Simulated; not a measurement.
# λ, α²F and ρ(T) of YNiC2 (Amm2)

The plan: relax YNiC2 (Amm2), check its phonons, and, if the lattice is stable, compute its Eliashberg function and ρ(T).

Calculated with an electronic-structure code; DFT PBEsol, scalar-relativistic, plane waves, PAW; PAW set soft_1.

Experimental background.

“Charge density wave and large non-saturating magnetoresistance in YNiC2 and LuNiC2” (2019, arxiv:1905.02919) reports for YNiC2, by low-temperature specific heat, relaxation method (arc-melted polycrystal): Sommerfeld coefficient γ (electronic specific heat coefficient) 1.65 ± 0.01 mJ/(mol K²).

## Step 1: The starting structure

Symmetry: Amm2, No. 38, orthorhombic system. Conventional cell: a = 3.611 Å, b = 4.486 Å, c = 5.982 Å, α = 90.00°, β = 90.00°, γ = 90.00°. Nearest to Y lie 8 C at 2.64 to 2.67 Å and 6 Ni at 2.95 Å. Nearest to Ni lie 4 C at 1.93 to 1.98 Å and 6 Y at 2.95 Å. Nearest to C lie 1 C at 1.37 Å and 2 Ni at 1.93 to 1.98 Å and 4 Y at 2.64 to 2.67 Å. Farther neighbours are not listed.

## Step 2: Relaxing cell and atoms

Lattice constant and positions set the bands and the force constants, so the cell is relaxed first.

Contents of input.yaml:

```yaml
crystal:
  lattice:
    - [3.61051776, 0.0, 0.0]
    - [0.0, 2.24279581, 2.99123466]
    - [0.0, -2.24279581, 2.99123466]
  atoms:
    - { symbol: "Y", position: [0.0, 0.00313647, 0.00313647] }
    - { symbol: Ni, position: [0.5, 0.61343209, 0.61343209] }
    - { symbol: C, position: [0.5, 0.45584038, 0.15059106] }
    - { symbol: C, position: [0.5, 0.15059106, 0.45584038] }
kpoints:
  mp_grid: { grid: [8, 8, 8] }
hamiltonian:
  xc: pbesol
  pseudopotentials: { kind: paw, paw: { folder: soft_1 }, xc_functional: pbe }
scf:
  occupations: { method: gaussian, width: 0.1 }
output:
  forces: true
  stress: true
  eigenvalues: true
relax:
  adjacent_minimum: "off"
  f_tol: 0.005
  max_steps: 80
  cell: { stress_tol: 0.05 }
```

Started as:

```bash
dft run input.yaml --threads 8 --pin off --max-ram 20480MiB --backend cpu --events-out ev --progress --plain --runs-dir out
```

Numbers of over 12 decimals in the logs are rounded to 6 here.

Log:

```text
Engine: dft, aarch64-unknown-linux-gnu
Pseudopotentials: kind: paw
Pseudopotential: Y, paw, valence charge 11, recommended cutoff 420 eV (normal), soft_1/Y.paw
Pseudopotential: Ni, paw, valence charge 18, recommended cutoff 420 eV (normal), soft_1/Ni.paw
Pseudopotential: C, paw, valence charge 4, recommended cutoff 420 eV (normal), soft_1/C.paw
Functional definition: PBEsol
  exchange = pbesol_x
  correlation = pbesol_c
Crystal: 4 atoms, lattice volume = 48.444 Å³
Basis set: ecut = 420 eV, 955 PW (Γ), exchange–correlation on 50×50×50 points (8 copies of the dense FFT grid, shifted against one another)
Bands: 23, of which v1, the nominal top of the filled ones, is band 19 counted from 1 (18 counted from 0)
Symmetry: 4 space group operations
Space group: Amm2 (ITA 38), of the structure as read, at distance tolerance 3.6e-5 Å
k-points: 105 of 512 (time reversal used)
Non-local potential: Y, projectors of the file, l = 0: 3, l = 1: 2, l = 2: 2, l = 3: 1
Non-local potential: Ni, projectors of the file, l = 0: 3, l = 1: 2, l = 2: 3, l = 3: 1
Non-local potential: C, projectors of the file, l = 0: 2, l = 1: 2, l = 2: 1
PAW form: soft (Blöchl's): semilocal exchange-correlation on the pseudo side does not see the compensation charge
PAW frozen core: Y, regenerated for the run's functional, and the local potential with it (the file was generated under x = pbe(κ = 0.804, μ = 0.219515), c = pbe(β = 0.066725))
PAW frozen core: Ni, regenerated for the run's functional, and the local potential with it (the file was generated under x = pbe(κ = 0.804, μ = 0.219515), c = pbe(β = 0.066725))
PAW frozen core: C, regenerated for the run's functional, and the local potential with it (the file was generated under x = pbe(κ = 0.804, μ = 0.219515), c = pbe(β = 0.066725))
PAW one-centre angular grid: Y, 590 points (default); XC on 64 Gauss nodes
PAW one-centre angular grid: Ni, 590 points (default); XC on 64 Gauss nodes
PAW one-centre angular grid: C, 110 points (default); XC on 64 Gauss nodes
Initial density: superposition of atomic densities (chi_scale 0.1, normalization cell, long waves kept (reshape's long-wave potential 0.00 eV rms))
Initial wavefunctions: pseudopotential atomic-orbital guess
Functional: x = pbesol(κ = 0.804, μ = 0.123457), c = pbesol(β = 0.046)
SCF iter   1: F=—  HF=-10095.591044 eV  |F-HF|=—  |Δ(HF+E_count)|=         —  Δρ=7.59e-2  dr2=1.93e0  ethr=3.10e-3  ⟨swp⟩=5.0  Hψ=9070  notcnv=0
preconditioner: auto → Kerker (q_TF=auto, 2.608 Å⁻¹)  [metal: Δε(μ)=0.012 eV  Ē_g=11.997 eV  σ=0.100 eV  W_gap=0.07  n_scr=16 (ndim 8)  ℏωp=27.7 eV  f_vac=0.000  D(μ)=1.22/eV (n_scr^D=8)]
SCF iter   2: F=—  HF=-10095.248879 eV  |F-HF|=—  |Δ(HF+E_count)|=   3.42e-1  Δρ=3.51e-2  dr2=5.60e-1  ethr=3.10e-3  ⟨swp⟩=2.0  Hψ=3666  notcnv=0  defer=13
SCF iter   3: F=—  HF=-10095.080712 eV  |F-HF|=—  |Δ(HF+E_count)|=   1.68e-1  Δρ=8.48e-3  dr2=4.25e-2  ethr=1.51e-3  ⟨swp⟩=2.1  Hψ=3955  notcnv=0  defer=21
SCF iter   4: F=—  HF=-10095.069124 eV  |F-HF|=—  |Δ(HF+E_count)|=   1.16e-2  Δρ=6.24e-3  dr2=1.91e-2  ethr=1.15e-4  ⟨swp⟩=2.6  Hψ=5019  notcnv=0  defer=20
SCF iter   5: F=—  HF=-10095.067206 eV  |F-HF|=—  |Δ(HF+E_count)|=   1.92e-3  Δρ=1.46e-3  dr2=8.97e-4  ethr=5.17e-5  ⟨swp⟩=1.8  Hψ=2886  notcnv=0  defer=19
SCF iter   6: F=—  HF=-10095.067113 eV  |F-HF|=—  |Δ(HF+E_count)|=   9.24e-5  Δρ=5.11e-4  dr2=1.23e-4  ethr=2.42e-6  ⟨swp⟩=2.3  Hψ=3299  notcnv=0  defer=19
SCF iter   7: F=—  HF=-10095.067100 eV  |F-HF|=—  |Δ(HF+E_count)|=   1.31e-5  Δρ=1.40e-4  dr2=1.29e-5  ethr=3.33e-7  ⟨swp⟩=2.5  Hψ=3845  notcnv=0  defer=19
SCF iter   8: F=—  HF=-10095.067107 eV  |F-HF|=—  |Δ(HF+E_count)|=   6.57e-6  Δρ=4.58e-5  dr2=1.15e-6  ethr=3.49e-8  ⟨swp⟩=2.2  Hψ=3870  notcnv=0  defer=19
SCF iter   9: F=—  HF=-10095.067107 eV  |F-HF|=—  |Δ(HF+E_count)|=   2.97e-8  Δρ=2.14e-5  dr2=2.28e-7  ethr=3.12e-9  ⟨swp⟩=2.3  Hψ=3764  notcnv=0  defer=19
SCF iter  10: F=-10095.067107 eV  HF=-10095.067107 eV  |F-HF|=3.73e-9  |Δ(HF+E_count)|=   2.51e-8  Δρ=2.80e-6  dr2=5.46e-9  ethr=2.70e-10  ⟨swp⟩=6.0  Hψ=8885  notcnv=0
SCF 1 converged in 10 iterations: F = -10095.067107 eV  dr2 = 5.46e-9
  greatest PAW one-centre occupation: 1.001 electrons in one spin orbital (limit 2), on the Ni atom at site 1 (counted from 0), in its partial waves of l = 1
relax step   1: F+E_penalty+E_count = -10095.06710664 eV  Δ(F+E_penalty+E_count) = +0.000e0 eV  max|allowed force component| = 1.363e-1 eV/Å  Δτ_max = 0.0000 Å  P = -3.571 GPa  Ω = 48.444 Å³  (10 SCF iters, dr2 threshold 1.00e-7 eV, accepted)
Crystal: 4 atoms, lattice volume = 46.439 Å³
Basis set: ecut = 420 eV, 917 PW (Γ), exchange–correlation on 50×50×50 points (8 copies of the dense FFT grid, shifted against one another)
Initial density: handed on by an earlier stage of this run
Initial wavefunctions: those handed on with the density
iter 1 solved again at ethr=1.95e-4 eV; its pass at ethr=3.10e-3 eV (dr2=7.21e-2 eV) is discarded
SCF iter   1: F=—  HF=-10095.076707 eV  |F-HF|=—  |Δ(HF+E_count)|=         —  Δρ=1.38e-2  dr2=7.14e-2  ethr=1.95e-4  ⟨swp⟩=1.0  Hψ=16302  notcnv=0
preconditioner: auto → Kerker (q_TF=auto, 2.627 Å⁻¹)  [metal: Δε(μ)=0.017 eV  Ē_g=11.944 eV  σ=0.100 eV  W_gap=0.10  n_scr=16 (ndim 8)  ℏωp=28.3 eV  f_vac=0.000  D(μ)=1.40/eV (n_scr^D=8)]
SCF iter   2: F=—  HF=-10095.070080 eV  |F-HF|=—  |Δ(HF+E_count)|=   6.63e-3  Δρ=3.98e-3  dr2=9.26e-3  ethr=1.93e-4  ⟨swp⟩=1.7  Hψ=2494  notcnv=0
SCF iter   3: F=—  HF=-10095.068435 eV  |F-HF|=—  |Δ(HF+E_count)|=   1.64e-3  Δρ=1.56e-3  dr2=1.62e-3  ethr=2.50e-5  ⟨swp⟩=2.3  Hψ=3705  notcnv=0
SCF iter   4: F=—  HF=-10095.068218 eV  |F-HF|=—  |Δ(HF+E_count)|=   2.17e-4  Δρ=6.51e-4  dr2=1.99e-4  ethr=4.37e-6  ⟨swp⟩=2.4  Hψ=3495  notcnv=0
SCF iter   5: F=—  HF=-10095.068195 eV  |F-HF|=—  |Δ(HF+E_count)|=   2.29e-5  Δρ=1.25e-4  dr2=1.23e-5  ethr=5.39e-7  ⟨swp⟩=2.6  Hψ=3674  notcnv=0
SCF iter   6: F=—  HF=-10095.068193 eV  |F-HF|=—  |Δ(HF+E_count)|=   1.50e-6  Δρ=5.03e-5  dr2=1.84e-6  ethr=3.33e-8  ⟨swp⟩=2.5  Hψ=4161  notcnv=0
SCF iter   7: F=-10095.068193 eV  HF=-10095.068193 eV  |F-HF|=7.59e-8  |Δ(HF+E_count)|=   5.23e-7  Δρ=2.31e-5  dr2=2.07e-7  ethr=1.08e-9  ⟨swp⟩=7.0  Hψ=12760  notcnv=0
SCF 2 converged in 7 iterations: F = -10095.068193 eV  dr2 = 2.07e-7
relax step   2: F+E_penalty+E_count = -10095.06819263 eV  Δ(F+E_penalty+E_count) = -1.086e-3 eV  max|allowed force component| = 9.262e-2 eV/Å  Δτ_max = 0.0084 Å  P = +2.223 GPa  Ω = 46.439 Å³  energy of the carried Pulay correction = +1.914e-3 eV  (7 SCF iters, dr2 threshold 4.00e-7 eV, rejected (line search))
Crystal: 4 atoms, lattice volume = 47.342 Å³
Basis set: ecut = 420 eV, 945 PW (Γ), exchange–correlation on 50×50×50 points (8 copies of the dense FFT grid, shifted against one another)
iter 1 solved again at ethr=2.87e-5 eV; its pass at ethr=3.10e-3 eV (dr2=1.06e-2 eV) is discarded
SCF iter   1: F=—  HF=-10095.084357 eV  |F-HF|=—  |Δ(HF+E_count)|=         —  Δρ=5.32e-3  dr2=1.10e-2  ethr=2.87e-5  ⟨swp⟩=2.0  Hψ=14375  notcnv=0
preconditioner: auto → Kerker (q_TF=auto, 2.618 Å⁻¹)  [metal: Δε(μ)=0.013 eV  Ē_g=11.908 eV  σ=0.100 eV  W_gap=0.07  n_scr=16 (ndim 8)  ℏωp=28.0 eV  f_vac=0.000  D(μ)=1.28/eV (n_scr^D=8)]
SCF iter   2: F=—  HF=-10095.083226 eV  |F-HF|=—  |Δ(HF+E_count)|=   1.13e-3  Δρ=1.73e-3  dr2=1.70e-3  ethr=2.87e-5  ⟨swp⟩=1.2  Hψ=2432  notcnv=0
SCF iter   3: F=—  HF=-10095.082895 eV  |F-HF|=—  |Δ(HF+E_count)|=   3.30e-4  Δρ=6.09e-4  dr2=2.65e-4  ethr=4.59e-6  ⟨swp⟩=2.4  Hψ=3460  notcnv=0
SCF iter   4: F=—  HF=-10095.082848 eV  |F-HF|=—  |Δ(HF+E_count)|=   4.70e-5  Δρ=2.86e-4  dr2=4.22e-5  ethr=7.16e-7  ⟨swp⟩=2.4  Hψ=3538  notcnv=0
SCF iter   5: F=—  HF=-10095.082845 eV  |F-HF|=—  |Δ(HF+E_count)|=   3.15e-6  Δρ=6.26e-5  dr2=2.89e-6  ethr=1.14e-7  ⟨swp⟩=2.6  Hψ=3451  notcnv=0
SCF iter   6: F=—  HF=-10095.082854 eV  |F-HF|=—  |Δ(HF+E_count)|=   8.49e-6  Δρ=2.86e-5  dr2=4.82e-7  ethr=7.82e-9  ⟨swp⟩=2.5  Hψ=4206  notcnv=0
SCF iter   7: F=—  HF=-10095.082854 eV  |F-HF|=—  |Δ(HF+E_count)|=   1.01e-7  Δρ=9.38e-6  dr2=3.74e-8  ethr=1.30e-9  ⟨swp⟩=2.1  Hψ=3352  notcnv=0
SCF iter   8: F=—  HF=-10095.082854 eV  |F-HF|=—  |Δ(HF+E_count)|=   1.85e-9  Δρ=3.25e-6  dr2=5.62e-9  ethr=1.01e-10  ⟨swp⟩=2.6  Hψ=4233  notcnv=0
SCF iter   9: F=—  HF=-10095.082854 eV  |F-HF|=—  |Δ(HF+E_count)|=  4.53e-10  Δρ=5.55e-7  dr2=1.80e-10  ethr=1.52e-11  ⟨swp⟩=2.2  Hψ=3358  notcnv=0
SCF iter  10: F=-10095.082854 eV  HF=-10095.082854 eV  |F-HF|=7.28e-12  |Δ(HF+E_count)|=  4.00e-11  Δρ=1.47e-7  dr2=1.19e-11  ethr=1.00e-12  ⟨swp⟩=5.0  Hψ=9349  notcnv=0
SCF 3 converged in 10 iterations: F = -10095.082854 eV  dr2 = 1.19e-11
relax step   3: F+E_penalty+E_count = -10095.08285371 eV  Δ(F+E_penalty+E_count) = -1.575e-2 eV  max|allowed force component| = 7.138e-2 eV/Å  Δτ_max = 0.0034 Å  P = -0.125 GPa  Ω = 47.342 Å³  energy of the carried Pulay correction = +1.042e-3 eV  (10 SCF iters, accepted)
[...]
relax step   4: F+E_penalty+E_count = -10095.08314203 eV  Δ(F+E_penalty+E_count) = -2.883e-4 eV  max|allowed force component| = 3.617e-2 eV/Å  Δτ_max = 0.0014 Å  P = +0.087 GPa  Ω = 47.274 Å³  energy of the carried Pulay correction = +1.107e-3 eV  (6 SCF iters, dr2 threshold 4.00e-7 eV, accepted)
[...]
relax step   5: F+E_penalty+E_count = -10095.08309209 eV  Δ(F+E_penalty+E_count) = +4.995e-5 eV  max|allowed force component| = 6.343e-2 eV/Å  Δτ_max = 0.0032 Å  P = -0.156 GPa  Ω = 47.301 Å³  energy of the carried Pulay correction = +1.082e-3 eV  (6 SCF iters, dr2 threshold 2.10e-7 eV, rejected (line search))
[...]
relax step   6: F+E_penalty+E_count = -10095.08319376 eV  Δ(F+E_penalty+E_count) = -5.173e-5 eV  max|allowed force component| = 2.094e-3 eV/Å  Δτ_max = 0.0018 Å  P = +0.005 GPa  Ω = 47.284 Å³  energy of the carried Pulay correction = +1.097e-3 eV  (8 SCF iters, accepted)
Basis set: ecut = 420 eV, 945 PW (Γ), exchange–correlation on 48×50×50 points (8 copies of the dense FFT grid, shifted against one another)
Initial wavefunctions: pseudopotential atomic-orbital guess (no wavefunctions were taken with the density)
iter 1 solved again at ethr=7.46e-8 eV; its pass at ethr=3.10e-3 eV (dr2=2.76e-5 eV) is discarded
SCF iter   1: F=—  HF=-10095.082224 eV  |F-HF|=—  |Δ(HF+E_count)|=         —  Δρ=5.56e-5  dr2=1.88e-7  ethr=7.46e-8  ⟨swp⟩=4.0  Hψ=17373  notcnv=0
SCF iter   2: F=—  HF=-10095.082230 eV  |F-HF|=—  |Δ(HF+E_count)|=   5.51e-6  Δρ=3.20e-5  dr2=9.75e-8  ethr=5.08e-10  ⟨swp⟩=2.0  Hψ=3603  notcnv=0
SCF iter   3: F=—  HF=-10095.082230 eV  |F-HF|=—  |Δ(HF+E_count)|=   1.34e-7  Δρ=6.60e-6  dr2=3.29e-9  ethr=2.63e-10  ⟨swp⟩=2.1  Hψ=3029  notcnv=0
SCF iter   4: F=—  HF=-10095.082230 eV  |F-HF|=—  |Δ(HF+E_count)|=   4.19e-9  Δρ=1.08e-6  dr2=1.52e-10  ethr=8.89e-12  ⟨swp⟩=2.0  Hψ=4263  notcnv=0
SCF iter   5: F=—  HF=-10095.082230 eV  |F-HF|=—  |Δ(HF+E_count)|=  2.71e-10  Δρ=7.20e-7  dr2=1.48e-10  ethr=1.00e-12  ⟨swp⟩=2.0  Hψ=4335  notcnv=0
SCF iter   6: F=-10095.082230 eV  HF=-10095.082230 eV  |F-HF|=3.64e-12  |Δ(HF+E_count)|=    0.00e0  Δρ=4.17e-8  dr2=4.22e-13  ethr=1.00e-12  ⟨swp⟩=3.5  Hψ=8414  notcnv=0
SCF 7 converged in 6 iterations: F = -10095.082230 eV  dr2 = 4.22e-13
relax step   7: F+E_penalty+E_count = -10095.08222986 eV  Δ(F+E_penalty+E_count) = +9.639e-4 eV  max|allowed force component| = 2.099e-3 eV/Å  Δτ_max = 0.0000 Å  P = -0.027 GPa  Ω = 47.284 Å³  stress off target by 3.87e-2 GPa  SCF on the basis re-selected at this cell (its energy is not comparable with the rows above)  (6 SCF iters)
basis re-selected at this cell: Δ(F+E_penalty+E_count) = +9.639e-4 eV, ΔP = -0.032 GPa vs the last step (what re-selecting the basis moved, of the pressure what is left beyond the Pulay correction that the steps carried, after the strain that the cell walked since its last selection, with what the two solves' SCF thresholds leave and, on support functions, any second-order correction that the steps lacked; it is no measure of the basis error at this ecutwfc). The dense FFT grid was sized anew with the basis: this SCF ran on 24×25×25 points, the steps before it on 25×25×25, so part of this shift can come from that change (see relax.cell in the input reference). [rest of the remark cut]
SCF converged after 6 iterations
Free energy (F): -10095.082230 eV
Harris-Foulkes:  -10095.082230 eV  (|F-HF|=3.64e-12)
Internal energy: -10095.075851 eV  (E = F + TS)
E sigma→0 (E₀):  -10095.079041 eV
Entropy (-TS):   -0.006378 eV (-1.595 meV/atom)
Fermi energy:    14.202943 eV
--- Per-component energies (eV) ---
  E_band       = -396.113002
  E_kinetic    = 833.248685
  E_local      = -4473.905384  (includes V_loc(G=0)·N_el)
  E_nonlocal   = -42.840169
  E_hartree    = 2201.959872
  E_xc         = -385.844188
  E_vxc        = -469.922269  (∫ρ·V_xc dr)
  E_paw        = -4574.805114  (= ΣΔE_a)
  E_vpaw       = -646.614554  (= ΣTr[D̂ρ^β])
  E_aug_tail   = 0.000939  (compensation charges beyond the density's cutoff)
  E_ewald      = -3653.278757
  E_core_change = 0.388264  (= ΣΔE_core)
  E_smearing   = -0.006378  (= −TS)
  E_closure    = 0.000000  (closes the sum)
  Σ components = -10095.082230   (vs F -10095.082230, Δ=0.00e0)
--- Forces (eV/Å), atoms counted from 1 ---
  atom   1  Y     -0.00000000     0.00000000     0.00065132
  atom   2  Ni     0.00000000     0.00000000    -0.00209908
  atom   3  C      0.00000000    -0.00022063     0.00072398
  atom   4  C     -0.00000000     0.00022063     0.00072398
  max |Σ_I F_I| component: 2.06e-7 eV/Å
--- Stress (GPa, compression-positive) ---
       -0.038711      -0.000000       0.000000
       -0.000000      -0.014581      -0.000000
        0.000000      -0.000000      -0.026697
  P = ⅓ Tr σ = -0.0267 GPa (-0.267 kbar)
--- Band table (eV; the first three rows and the last of 105) ---
  k-point 0: bands = [... 15 lower, 11.8318, 12.0637, 12.9714, 14.6314, 14.6630, 16.1164, 17.8664, 18.0324]
  k-point 1: bands = [... 15 lower, 11.7117, 11.8374, 12.7959, 14.5427, 15.1621, 16.0863, 17.8192, 17.9134]
  k-point 2: bands = [... 15 lower, 11.5910, 11.8845, 12.5908, 14.4932, 15.8921, 15.9363, 17.7940, 18.0546]
  k-point 104: bands = [... 15 lower, 11.9238, 12.4318, 12.5741, 13.5526, 16.1180, 18.5409, 19.2978, 19.7390]
--- Relaxed structure (6 steps of the walk, 4 accepted, 1 SCFs on fresh bases) ---
  F+E_penalty+E_count = -10095.08222986 eV   max|allowed force component| = 2.099e-3 eV/Å   (the final SCF, on the basis selected at the relaxed cell)
  cell:  # Å, volume = 47.2841 Å³
    - [3.561957, 0.0, 0.0]
    - [0.0, 2.239553, 2.963707]
    - [0.0, -2.239553, 2.963707]
  atoms:
    - { symbol: Y, position: [0.0, 0.00329348, 0.00329348] }
    - { symbol: Ni, position: [0.500000, 0.613983, 0.613983] }
    - { symbol: C, position: [0.500000, 0.456040, 0.149684] }
    - { symbol: C, position: [0.500000, 0.149684, 0.456040] }
```

The job ended after 15 s (8 threads of Arm Neoverse V1, shared host; peak memory 0.56 GiB).

This run has no spin polarisation, although Ni can carry a moment.

The steps of the relaxation:

```csv
step,energy less that of the first step (eV),largest force component (eV/Å),pressure (GPa),volume (Å³)
1,0.0000,0.1363,-3.57,48.44
2,-0.0011,0.0926,2.22,46.44
3,-0.0157,0.0714,-0.13,47.34
4,-0.0160,0.0362,0.09,47.27
5,-0.0160,0.0634,-0.16,47.30
6,-0.0161,0.0021,0.01,47.28
7*,-0.0151,0.0021,-0.03,47.28
```

Relaxation steps marked * repeat the geometry before them on a plane-wave basis chosen anew for their cell, so energy and pressure can jump there. Relaxation steps 2, 5 were tried and not accepted.

Forces are held to the 4 operations that the run works with; a distortion that breaks them can't arise in this run.

```csv
"conventional cell, symmetrised",before,after,change
a (Å),3.611,3.562,-1.3 %
b (Å),4.486,4.479,-0.1 %
c (Å),5.982,5.927,-0.9 %
volume (Å³/atom),12.11,11.82,-2.4 %
```

Final coordinates:

```xyz
4
Lattice="3.5620 0.0000 0.0000 0.0000 2.2396 2.9637 0.0000 -2.2396 2.9637" Properties=species:S:1:pos:R:3 pbc="T T T"
Y     0.0000    0.0000    0.0195
Ni    1.7810    0.0000    3.6393
C     1.7810    0.6861    1.7952
C     1.7810   -0.6861    1.7952
```

This step gave:

```
pressure          : -0.02666 GPa
volume per atom   : 11.82 Å³/atom
metallic on mesh  : yes
gap on the k-mesh : 0 eV
```

The largest force is now 0.0021 eV/Å and the largest stress component 0.039 GPa.

## Step 3: Tight relaxation

Phonons are second derivatives about the minimum, so the remaining forces must be small: the thresholds are tightened.

input.yaml, the sections that differ from step 2:

```yaml
crystal:
  lattice:
    - [3.5619568741, 0.0, 0.0]
    - [0.0, 2.239553085, 2.9637071992]
    - [0.0, -2.239553085, 2.9637071992]
  atoms:
    - { symbol: "Y", position: [0.0, 0.0032934846, 0.0032934846] }
    - { symbol: Ni, position: [0.5, 0.6139829643, 0.6139829643] }
    - { symbol: C, position: [0.5, 0.4560399858, 0.1496835654] }
    - { symbol: C, position: [0.5, 0.1496835654, 0.4560399858] }
scf:
  occupations: { method: methfessel_paxton, width: 0.2 }
relax:
  adjacent_minimum: "off"
  f_tol: 0.001
  max_steps: 60
  cell: { stress_tol: 0.01 }
# kpoints, hamiltonian, output: as in step 2
```

Log:

```text
[the first part of the log is left out]
  E_aug_tail   = 0.000938  (compensation charges beyond the density's cutoff)
  E_ewald      = -3653.598579
  E_core_change = 0.388264  (= ΣΔE_core)
  E_smearing   = 0.001537  (= −TS)
  E_closure    = 0.000000  (closes the sum)
  Σ components = -10095.079061   (vs F -10095.079061, Δ=0.00e0)
--- Forces (eV/Å), atoms counted from 1 ---
  atom   1  Y      0.00000000     0.00000000     0.00000272
  atom   2  Ni     0.00000000     0.00000000    -0.00062608
[...]
0.000000       0.000000       0.006343
  P = ⅓ Tr σ = -0.0001 GPa (-0.001 kbar)
--- Band table (eV; the first three rows and the last of 105) ---
[...]
--- Relaxed structure (4 steps of the walk, 4 accepted, 1 SCFs on fresh bases) ---
[...]
cell:  # Å, volume = 47.2730 Å³
    - [3.561550, 0.0, 0.0]
    - [0.0, 2.239920, 2.962862]
    - [0.0, -2.239920, 2.962862]
  atoms:
    - { symbol: Y, position: [0, 0.00334398, 0.00334398] }
    - { symbol: Ni, position: [0.5, 0.613981, 0.613981] }
    - { symbol: C, position: [0.5, 0.455996, 0.149680] }
    - { symbol: C, position: [0.5, 0.149680, 0.455996] }
```

Elapsed: 8.5 s, on 8 threads; peak memory 0.55 GiB.

Little changed from the start: no atom moved by 0.005 Å and no cell edge by 0.1 %.

Numbers from this step:

```yaml
pressure: -5.27e-5 GPa
```

The largest force is now 6.3e-4 eV/Å and the largest stress component 0.0088 GPa, small enough for phonons.

[end of part 1 of 3]

[Logs are printed without paths, hosts, clocks, repeated set-up lines and the standing remarks that a program may print on its own settings, such as how far it seeks lower states.]

[Hosts, paths, dates, database ids (printed as entryN), source tags and the programs' standing remarks are cut or masked in the printed files.]
